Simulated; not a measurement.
# RbCaH3 (Pm-3m): converging the G0W0 gap

How do accuracy and time trade against each other in G0W0 on RbCaH3 (Pm-3m)?

Method: G0W0 on PBE, plane waves, PAW.

## Step 1: Starting point

The structure is cubic, space group Pm-3m (No. 221). Conventional cell: a = 4.547 Å, b = 4.547 Å, c = 4.547 Å, α = 90.00°, β = 90.00°, γ = 90.00°. Nearest to Rb lie 12 H at 3.22 Å. Ca has 6 H at 2.27 Å nearest. Nearest to H lie 2 Ca at 2.27 Å and 8 H at 3.22 Å and 4 Rb at 3.22 Å. Farther neighbours are not listed.

The cell and positions come from the Crystallography Open Database and are kept as given unless a step says otherwise. The default PAW set here is soft_2. Its files were made with PBE.

## Step 2: 213 empty bands, screening to 100 eV

G0W0 replaces the xc potential by the self-energy, built once from these orbitals. Only a window of levels is corrected, while the sums run over the empty bands that the input names.

input.yaml

```yaml
crystal:
  lattice:
    - [4.547, 0.0, 0.0]
    - [0.0, 4.547, 0.0]
    - [0.0, 0.0, 4.547]
  atoms:
    - { symbol: Rb, position: [0.0, 0.0, 0.0] }
    - { symbol: Ca, position: [0.5, 0.5, 0.5] }
    - { symbol: H, position: [0.0, 0.5, 0.5] }
    - { symbol: H, position: [0.5, 0.0, 0.5] }
    - { symbol: H, position: [0.5, 0.5, 0.0] }
kpoints:
  mp_grid: { grid: [4, 4, 4] }
hamiltonian:
  xc: pbe
scf:
  occupations: { method: fixed }
gw:
  n_empty_bands: 213
  ecut_chi: 100.0
  qp_bands: [v2, c2]
  qp_kpoints: band_edges
  screening: { model: contour_deformation }
```

Launch:

```
> dft run input.yaml --threads 3 --pin off --max-ram 64512MiB --backend cuda --events-out ev --progress --plain --runs-dir out --devices 1 --max-vram 24GiB  # rebuilt from the run's record
```

Numbers of over 12 decimals in the logs are rounded to 6 here.

What it wrote:

```text
GPUs: using 1 of 1 available (devices: 1).
Engine: dft, x86_64-unknown-linux-gnu
Pseudopotentials: kind: paw
Pseudopotential: Rb, paw, valence charge 9, recommended cutoff 420 eV (normal), Rb.paw
Pseudopotential: Ca, paw, valence charge 10, recommended cutoff 420 eV (normal), Ca.paw
Pseudopotential: H, paw, valence charge 1, recommended cutoff 420 eV (normal), H.paw
Functional definition: PBE
  parameter kappa = 0.804
  parameter beta = 0.066725
  exchange = pbe_x(kappa = kappa, mu = beta*pi^2/3)
  correlation = pbe_c(beta = beta)
device memory: the entry about to start is reckoned to put 0.6 GiB on a device that reports 72.8 GiB free (of which the cap on the GPU budget leaves the run 24.0 GiB)
GPU FFT provider: cuFFT
GPU libraries: cuBLAS 13.8.2, cuFFT 12.4.0, cuSOLVER 12.3.4
Crystal: 5 atoms, lattice volume = 94.010 Å³
Basis set: ecut = 420 eV, 1839 PW (Γ)
Bands: 16, of which v1, the nominal top of the filled ones, is band 11 counted from 1 (10 counted from 0)
Symmetry: 48 space group operations
Space group: Pm-3m (ITA 221), of the structure as read, at distance tolerance 4.5e-5 Å
k-points: 10 of 64
Non-local potential: Rb, projectors of the file, l = 0: 3, l = 1: 2, l = 2: 2
Non-local potential: Ca, projectors of the file, l = 0: 3, l = 1: 2, l = 2: 2
Non-local potential: H, projectors of the file, l = 0: 2, l = 1: 1
PAW form: soft (Blöchl's): semilocal exchange-correlation on the pseudo side does not see the compensation charge
PAW one-centre angular grid: Rb, 110 points (default); XC on 64 Gauss nodes
PAW one-centre angular grid: Ca, 110 points (default); XC on 64 Gauss nodes
PAW one-centre angular grid: H, 110 points (default); XC on 64 Gauss nodes
Initial density: superposition of atomic densities (neutral atoms: chi_scale 0, normalization atom), corrected by the library's trained network
Initial wavefunctions: pseudopotential atomic-orbital guess
GPU buffer pool allocated for 32768 grid points (all kernels)
GPU transforms: local potential and band sums: pruned to the plane-wave sphere, on 32×32×32
Functional: x = pbe(κ = 0.804, μ = 0.219515), c = pbe(β = 0.066725)
SCF iter   1: F=—  HF=-5133.748724 eV  |F-HF|=—  |Δ(HF+E_count)|=         —  Δρ=9.19e-4  dr2=1.05e-3  ethr=1.77e-3  ⟨swp⟩=4.8  Hψ=767  notcnv=0  defer=21
preconditioner: auto → Resta (q_TF=auto, 2.142 Å⁻¹)  ε∞=2.6  [insulator: Δε(μ)=3.267 eV  Ē_g=10.604 eV  n_scr=18 (ndim 8)  ℏωp=13.3 eV  f_vac=0.000  ε∞_Penn≈2.6]
SCF iter   2: F=—  HF=-5133.749173 eV  |F-HF|=—  |Δ(HF+E_count)|=   4.49e-4  Δρ=4.78e-4  dr2=2.62e-4  ethr=4.78e-6  ⟨swp⟩=3.0  Hψ=420  notcnv=0  defer=25
SCF iter   3: F=—  HF=-5133.749235 eV  |F-HF|=—  |Δ(HF+E_count)|=   6.19e-5  Δρ=9.27e-5  dr2=7.53e-6  ethr=1.19e-6  ⟨swp⟩=3.4  Hψ=260  notcnv=0  defer=26
SCF iter   4: F=—  HF=-5133.749241 eV  |F-HF|=—  |Δ(HF+E_count)|=   5.84e-6  Δρ=1.82e-5  dr2=3.14e-7  ethr=3.42e-8  ⟨swp⟩=2.5  Hψ=214  notcnv=0  defer=19
iter 5 did not close the SCF: its close was put off for the readings that it lacked (scf_convergence_deferred on its scf_iter line)
SCF iter   5: F=-5133.749242 eV  HF=-5133.749242 eV  |F-HF|=3.43e-8  |Δ(HF+E_count)|=   4.98e-7  Δρ=3.84e-6  dr2=1.27e-8  ethr=1.43e-9  ⟨swp⟩=2.3  Hψ=220  notcnv=0  defer=19
SCF iter   6: F=-5133.749242 eV  HF=-5133.749242 eV  |F-HF|=1.27e-9  |Δ(HF+E_count)|=   3.85e-8  Δρ=6.22e-7  dr2=3.77e-10  ethr=5.76e-11  ⟨swp⟩=8.1  Hψ=973  notcnv=0
SCF 1 converged in 6 iterations: F = -5133.749242 eV  dr2 = 3.77e-10
  greatest PAW one-centre occupation: 0.995 electrons in one spin orbital (limit 2), on the Ca atom at site 1 (counted from 0), in its partial waves of l = 0
device memory: the entry about to start is reckoned to put 0.6 GiB on a device that reports 74.9 GiB free (of which the cap on the GPU budget leaves the run 24.0 GiB)
NSCF: frozen V_eff on 10 k-points, pencils in batches of 32, up to order 64
the band table was solved once the SCF had ended and its energy, with any forces and stress, was formed, with the checks that follow a solve (956 applications of the Hamiltonian). They found nothing against the state; the energy, forces and stress were not computed again (output.eigenvalues in the input reference)
device memory: the entry about to start is reckoned to put 3.9 GiB on a device that reports 74.9 GiB free (of which the cap on the GPU budget leaves the run 24.0 GiB)
NSCF: frozen V_eff on 10 k-points
G₀W₀ screening: q 1/10
[... further progress lines ...]
SCF converged after 6 iterations
Free energy (F): -5133.749242 eV
Harris-Foulkes:  -5133.749242 eV  (|F-HF|=1.27e-9)
Internal energy: -5133.749242 eV  (E = F + TS)
E sigma→0 (E₀):  -5133.749242 eV
Fermi energy:    1.989825 eV
--- Per-component energies (eV) ---
  E_band       = -260.969017
  E_kinetic    = 510.498185
  E_local      = -1418.979812  (includes V_loc(G=0)·N_el)
  E_nonlocal   = 240.599923
  E_hartree    = 426.813067
  E_xc         = -295.332053
  E_vxc        = -343.548913  (∫ρ·V_xc dr)
  E_paw        = -3477.677767  (= ΣΔE_a)
  E_vpaw       = -103.161040  (= ΣTr[D̂ρ^β])
  E_aug_tail   = -0.003438  (compensation charges beyond the density's cutoff)
  E_ewald      = -1119.667348
  E_smearing   = -0.000000  (= −TS)
  E_closure    = -0.000000  (closes the sum)
  Σ components = -5133.749242   (vs F -5133.749242, Δ=0.00e0)
--- Band table (eV; the first three rows and the last of 10) ---
  k-point 0: bands = [... 7 lower, -7.3381, -0.6735, 1.6456, 1.6456, 8.1863, 8.1863, 8.1863, 9.5347, ... 1 higher]
  k-point 1: bands = [... 7 lower, -7.3321, -0.2051, 1.6529, 1.7527, 7.9183, 7.9183, 8.2032, 8.3208, ... 1 higher]
  k-point 2: bands = [... 7 lower, -7.3261, 0.5435, 1.3369, 1.8692, 7.7048, 7.7048, 7.9753, 8.2592, ... 1 higher]
  k-point 9: bands = [... 7 lower, -7.4556, 1.8078, 1.8078, 1.8078, 6.5215, 6.5215, 6.5215, 7.8656, ... 1 higher]
--- G₀W₀: contour deformation, 6 samples at zero and on the imaginary axis and 2 off it, 64 q-points, 213 empty bands' worth ---
  eigenvalues of the whole cell's RPA ε∞ on this k-mesh (on a slab, of 1 + 4πα/V) = 2.8780, 2.8780, 2.8780; static W/v taken at q = 0 is 0.347467
  bands read: the sum over 224 bands ends inside a degenerate multiplet in 1 slot, whose members it reads at an even weight; the widest, k=8: bands 224 to 225 (counted from 1) at 1/2 each
  gw.qp_kpoints: band_edges: 10 of 10 stored k-points solved, in 1 pass; an edge of the gap read off the rows below is read off those points alone
  `?` marks the rows in doubt; gw_qp.tsv's column doubts and the gw_qp event give each row's grounds
    ik  band        ε_KS         Σx   Σc(E_QP)       V_xc       Z   E_QP_lin       E_QP  E_QP is
     0    10      1.6456   -14.4736     2.2234   -10.8717  0.7554     0.2236     0.2670  root
     0    11      1.6456   -14.4736     2.2234   -10.8717  0.7554     0.2236     0.2670  root
     0    12      8.1863    -6.6449    -5.2676   -13.8425  0.7646    10.2254    10.1163  root ?
     0    13      8.1863    -6.6449    -5.2676   -13.8425  0.7646    10.2254    10.1163  root ?
     1    10      1.6529   -14.5259     2.2491   -10.8435  0.7581     0.1729     0.2196  root
     1    11      1.7527   -14.5780     2.1935   -11.0183  0.7563     0.3451     0.3865  root
     1    12      7.9183    -6.3700    -5.0737   -13.2742  0.7698     9.8427     9.7488  root
     1    13      7.9183    -6.3700    -5.0737   -13.2742  0.7698     9.8427     9.7488  root
     2    10      1.3369   -13.9928     2.3010   -10.1654  0.7602    -0.2472    -0.1895  root
     2    11      1.8692   -14.7181     2.1693   -11.1954  0.7569     0.4764     0.5158  root
     2    12      7.7048    -6.2264    -4.9559   -12.9528  0.7729     9.5610     9.4753  root
     2    13      7.7048    -6.2264    -4.9559   -12.9528  0.7729     9.5610     9.4753  root
     3    10      1.7302   -14.5042     2.2085   -10.8938  0.7576     0.2845     0.3283  root
     3    11      1.8113   -14.7056     2.2273   -11.0370  0.7603     0.3248     0.3700  root
     3    12      6.7045    -4.9805    -3.9490   -10.0811  0.8021     7.8802     7.8561  root
     3    13      7.6040    -5.8098    -4.7563   -12.2385  0.7810     9.3451     9.2765  root
     4    10      1.6324   -14.3283     2.2410   -10.5713  0.7634     0.0646     0.1164  root
     4    11      1.8750   -14.7173     2.2022   -11.1011  0.7594     0.4181     0.4610  root
     4    12      6.1383    -4.7931    -3.7330    -9.5613  0.8083     7.1908     7.1734  root
     4    13      7.3948    -5.7221    -4.6576   -12.0025  0.7836     9.0804     9.0176  root
     5    10      1.9898   -14.9175     2.2494   -11.1468  0.7650     0.4203     0.4685  root
     5    11      1.9898   -14.9175     2.2494   -11.1468  0.7650     0.4203     0.4685  root
     5    12      5.2707    -4.2649    -3.5271    -8.6953  0.8189     6.1853     6.1739  root
     5    13      7.1291    -5.3801    -4.4535   -11.3525  0.7911     8.6973     8.6480  root
     6    10      1.8191   -14.6433     2.2268   -10.9748  0.7599     0.3321     0.3774  root
     6    11      1.8191   -14.6433     2.2268   -10.9748  0.7599     0.3321     0.3774  root
[...]
8    10      1.8988   -14.6920     2.2673   -10.8976  0.7636     0.3217     0.3717  root
     8    11      1.8988   -14.6920     2.2673   -10.8976  0.7636     0.3217     0.3717  root
     8    12      5.8368    -4.7251    -3.7303    -9.5021  0.8113     6.9008     6.8835  root
     8    13      6.7766    -5.3597    -4.2060   -10.9322  0.7960     8.1803     8.1431  root
     9    10      1.8078   -14.4735     2.2866   -10.6545  0.7620     0.2234     0.2753  root
     9    11      1.8078   -14.4735     2.2866   -10.6545  0.7620     0.2234     0.2753  root
     9    12      6.5215    -5.4440    -4.0632   -10.7956  0.7987     7.8414     7.8100  root
     9    13      6.5215    -5.4440    -4.0632   -10.7956  0.7987     7.8414     7.8100  root
```

Elapsed: 8.7 s, on 1 × NVIDIA H100 80GB HBM3 (shared by 3 runs) with 3 threads of AMD EPYC 7R13 (Zen 3), shared host; peak memory 1.2 GiB.

The column dr2 measures how far the density is from self-consistency, as an energy; F and HF (Harris–Foulkes) agree once it is small.

Numbers from this step:

```
bands summed                                 : 224
RPA ε∞ on this mesh (eigenvalues)            : 2.878, 2.878, 2.878
plane waves in the screening matrix          : 203
q-points in the mesh                         : 64
G0W0 gap on the mesh                         : 5.658 eV
k of the valence top                         : 0, 0, -0.5
k of the conduction bottom                   : 0, -0.5, -0.5
starting gap on the mesh                     : 3.281 eV
Z at the valence top                         : 0.7569
Z at the conduction bottom                   : 0.8189
least direct G0W0 gap on the computed points : 5.705 eV
```

The gap on the mesh goes from 3.28 eV to 5.66 eV, a correction of +2.38 eV, though a band edge has moved to another state.

## Step 3: 603 empty bands, screening to 200 eV

Bands and screening cutoff are moved together, since each hides the error of the other.

Changes to input.yaml since step 2:

```diff
@@ -18,4 +18,4 @@
 gw:
-  n_empty_bands: 213
-  ecut_chi: 100.0
+  n_empty_bands: 603
+  ecut_chi: 200.0
   qp_bands: [v2, c2]
```

What it wrote:

```text
GPUs: using 1 of 1 available (devices: 1).
[...]
GPU FFT provider: cuFFT
GPU libraries: cuBLAS 13.8.2, cuFFT 12.4.0, cuSOLVER 12.3.4
Crystal: 5 atoms, lattice volume = 94.010 Å³
Basis set: ecut = 420 eV, 1839 PW (Γ)
Bands: 16, of which v1, the nominal top of the filled ones, is band 11 counted from 1 (10 counted from 0)
[... 1 set-up line as in the run before ...]
[...]
k-points: 10 of 64
[...]
GPU buffer pool allocated for 32768 grid points (all kernels)
[...]
SCF iter   1: F=—  HF=-5133.748724 eV  |F-HF|=—  |Δ(HF+E_count)|=         —  Δρ=9.19e-4  dr2=1.05e-3  ethr=1.77e-3  ⟨swp⟩=4.8  Hψ=767  notcnv=0  defer=21
[...]
SCF iter   6: F=-5133.749242 eV  HF=-5133.749242 eV  |F-HF|=1.27e-9  |Δ(HF+E_count)|=   3.85e-8  Δρ=6.22e-7  dr2=3.77e-10  ethr=5.76e-11  ⟨swp⟩=8.1  Hψ=973  notcnv=0
SCF 1 converged in 6 iterations: F = -5133.749242 eV  dr2 = 3.77e-10
[...]
NSCF: frozen V_eff on 10 k-points, pencils in batches of 32, up to order 64
[...]
NSCF: frozen V_eff on 10 k-points
G₀W₀ screening: q 1/10
[... further progress lines ...]
SCF converged after 6 iterations
Free energy (F): -5133.749242 eV
[...]
Internal energy: -5133.749242 eV  (E = F + TS)
E sigma→0 (E₀):  -5133.749242 eV
Fermi energy:    1.989825 eV
[...]
--- Band table (eV; the first three rows and the last of 10) ---
  k-point 0: bands = [... 7 lower, -7.3381, -0.6735, 1.6456, 1.6456, 8.1863, 8.1863, 8.1863, 9.5347, ... 1 higher]
  k-point 1: bands = [... 7 lower, -7.3321, -0.2051, 1.6529, 1.7527, 7.9183, 7.9183, 8.2032, 8.3208, ... 1 higher]
  k-point 2: bands = [... 7 lower, -7.3261, 0.5435, 1.3369, 1.8692, 7.7048, 7.7048, 7.9753, 8.2592, ... 1 higher]
  k-point 9: bands = [... 7 lower, -7.4556, 1.8078, 1.8078, 1.8078, 6.5215, 6.5215, 6.5215, 7.8656, ... 1 higher]
[...]
0    10      1.6456   -14.4736     2.0864   -10.8717  0.7540     0.0764     0.1301  root
     0    11      1.6456   -14.4736     2.0864   -10.8717  0.7540     0.0764     0.1301  root
     0    12      8.1863    -6.6449    -5.3995   -13.8425  0.7635    10.0763     9.9844  root
     0    13      8.1863    -6.6449    -5.3995   -13.8425  0.7635    10.0763     9.9844  root
     1    10      1.6529   -14.5259     2.1118   -10.8435  0.7567     0.0250     0.0824  root
     1    11      1.7527   -14.5780     2.0522   -11.0183  0.7548     0.1936     0.2451  root
     1    12      7.9183    -6.3700    -5.1986   -13.2742  0.7687     9.7026     9.6239  root
     1    13      7.9183    -6.3700    -5.1986   -13.2742  0.7687     9.7026     9.6239  root
[...]
9    10      1.8078   -14.4735     2.1500   -10.6545  0.7606     0.0758     0.1387  root
     9    11      1.8078   -14.4735     2.1500   -10.6545  0.7606     0.0758     0.1387  root
     9    12      6.5215    -5.4440    -4.1675   -10.7956  0.7979     7.7316     7.7057  root
     9    13      6.5215    -5.4440    -4.1675   -10.7956  0.7979     7.7316     7.7057  root
```

It took 18 s on 1 × NVIDIA H100 80GB HBM3 (shared by 3 runs) with 3 threads; peak memory 1.9 GiB; 25 s of CPU time.

This step gave:

```yaml
bands_summed: 614
rpa_eps_infinity_on_this_mesh_eigenvalues: 2.876, 2.876, 2.876
plane_waves_in_the_screening_matrix: 619
q_points_in_the_mesh: 64
g0w0_gap_on_the_mesh: 5.738 eV
k_of_the_valence_top: 0, 0, -0.5
k_of_the_conduction_bottom: 0, -0.5, -0.5
starting_gap_on_the_mesh: 3.281 eV
z_at_the_valence_top: 0.7553
z_at_the_conduction_bottom: 0.8184
least_direct_g0w0_gap_on_the_computed_points: 5.789 eV
```

Against the run with 4×4×4 mesh, 213 empty bands, screening to 100 eV, the gap moves by +0.08 eV.

## Step 4: Changing the frequency model: 4×4×4 mesh, 603 empty bands, screening to 200 eV, plasmon pole

A plasmon pole stands in for the full frequency dependence of the screening; this run shows what that costs in accuracy.

Changes to input.yaml since step 3:

```diff
@@ -22,2 +22,2 @@
   qp_kpoints: band_edges
-  screening: { model: contour_deformation }
+  screening: { model: godby_needs }
```

What it wrote:

```text
GPUs: using 1 of 1 available (devices: 1).
[...]
GPU FFT provider: cuFFT
GPU libraries: cuBLAS 13.8.2, cuFFT 12.4.0, cuSOLVER 12.3.4
Crystal: 5 atoms, lattice volume = 94.010 Å³
Basis set: ecut = 420 eV, 1839 PW (Γ)
Bands: 16, of which v1, the nominal top of the filled ones, is band 11 counted from 1 (10 counted from 0)
[... 1 set-up line as in the run before ...]
[...]
k-points: 10 of 64
[...]
1    13      7.9183    -6.3700    -5.0613   -13.2742  0.7868     9.8097     9.7612  root
[...]
9    10      1.8078   -14.4735     2.1157   -10.6545  0.7792     0.0714     0.1043  root
     9    11      1.8078   -14.4735     2.1157   -10.6545  0.7792     0.0714     0.1043  root
     9    12      6.5215    -5.4440    -4.0948   -10.7956  0.8140     7.7982     7.7784  root
     9    13      6.5215    -5.4440    -4.0948   -10.7956  0.8140     7.7982     7.7784  root
[key lines of the parts left out:]
SCF converged after 6 iterations
Free energy (F): -5133.749242 eV
Fermi energy:    1.989825 eV
```

It took 24 s on 1 × NVIDIA H100 80GB HBM3 (shared by 3 runs) with 3 threads; peak memory 2.8 GiB; 41 s of CPU time.

Numbers from this step:

- bands summed: 614
- plasmon-pole fit frequency: 17.96 eV
- RPA ε∞ on this mesh (eigenvalues): 2.876, 2.876, 2.876
- plane waves in the screening matrix: 619
- G0W0 gap on the mesh: 5.788 eV
- k of the valence top: 0, 0, -0.5
- k of the conduction bottom: 0, -0.5, -0.5
- starting gap on the mesh: 3.281 eV
- least direct G0W0 gap on the computed points: 5.844 eV

Against the run with 4×4×4 mesh, 603 empty bands, screening to 200 eV, the gap moves by +0.05 eV.

## Step 5: The runs together

Times are wall times on 1 × NVIDIA H100 80GB HBM3 (shared by 3 runs) with 3 threads of AMD EPYC 7R13 (Zen 3), shared host, good to a factor of about two.

| mesh | files | frequency | bands summed | cutoff (eV) | start (eV) | G0W0 (eV) | time | host memory (GiB) |
| --- | --- | --- | --- | --- | --- | --- | --- | --- |
| 4×4×4 | default PAW | contour deformation | 224 | 100 | 3.281 | 5.658 | 8.7 s | 1.2 |
| 4×4×4 | default PAW | contour deformation | 614 | 200 | 3.281 | 5.738 | 18 s | 1.9 |
| 4×4×4 | default PAW | plasmon pole | 614 | 200 | 3.281 | 5.788 | 24 s | 2.8 |

The parts of the quasiparticle energy at the two band edges (eV; QP = start + Σx + Σc − Vxc):

```csv
run,edge,start,Σx,Σc,Vxc,Z,QP
224 bands,valence top,1.87,-14.72,2.17,-11.20,0.76,0.52
224 bands,conduction bottom,5.27,-4.26,-3.53,-8.70,0.82,6.17
614 bands,valence top,1.87,-14.72,2.02,-11.20,0.76,0.37
614 bands,conduction bottom,5.27,-4.26,-3.59,-8.70,0.82,6.11
```

 Where G0W0 reorders the edges (224 bands and 614 bands), the two states listed lie further apart at the start than the starting gap.

## Step 6: Results

| Quantity | Value |
| --- | --- |
| 224 bands, 100 eV | 5.658 eV |
| 614 bands, 200 eV | 5.738 eV |
| estimated limit in bands and cutoff | 5.78 eV |
| mesh and start | 4×4×4, PBE |

In words: A line in one over the bands through the two rungs gives 5.78 eV, +0.05 eV from the top rung; with two points alone it is an unchecked estimate. The rungs stand 0.13 eV (224 bands) and 0.05 eV (614 bands) from it. From 224 to 614 bands the gap moves by +0.08 eV while the time grows 2.1-fold. Σc changes by −0.15 eV at the valence top and −0.07 eV at the conduction bottom, so the valence edge carries most of the change. The plasmon-pole model gives +0.05 eV against contour deformation, 2 % of the correction, and saved no time in this program. This is the ideal cubic cell; many perovskites, halides above all, are cubic only on average, and local tilts or off-centring can widen the gap. The many-body steps are scalar-relativistic: spin-orbit coupling is not in them.

[Paths, hosts, dates, memory and timing lines, banners, echoed tables and standing remarks are left out of the program output.]

[Logs are printed without paths, hosts, clocks, repeated set-up lines and the standing remarks that a program may print on its own settings, such as how far it seeks lower states.]

[Runs of the session that timed out or met a known fault of the program may be left out.]

[Cells called generated may have been cut or substituted from an entry of the Crystallography Open Database or the Materials Project.]

[Hosts, paths, dates, database ids (printed as entryN), source tags and the programs' standing remarks are cut or masked in the printed files.]
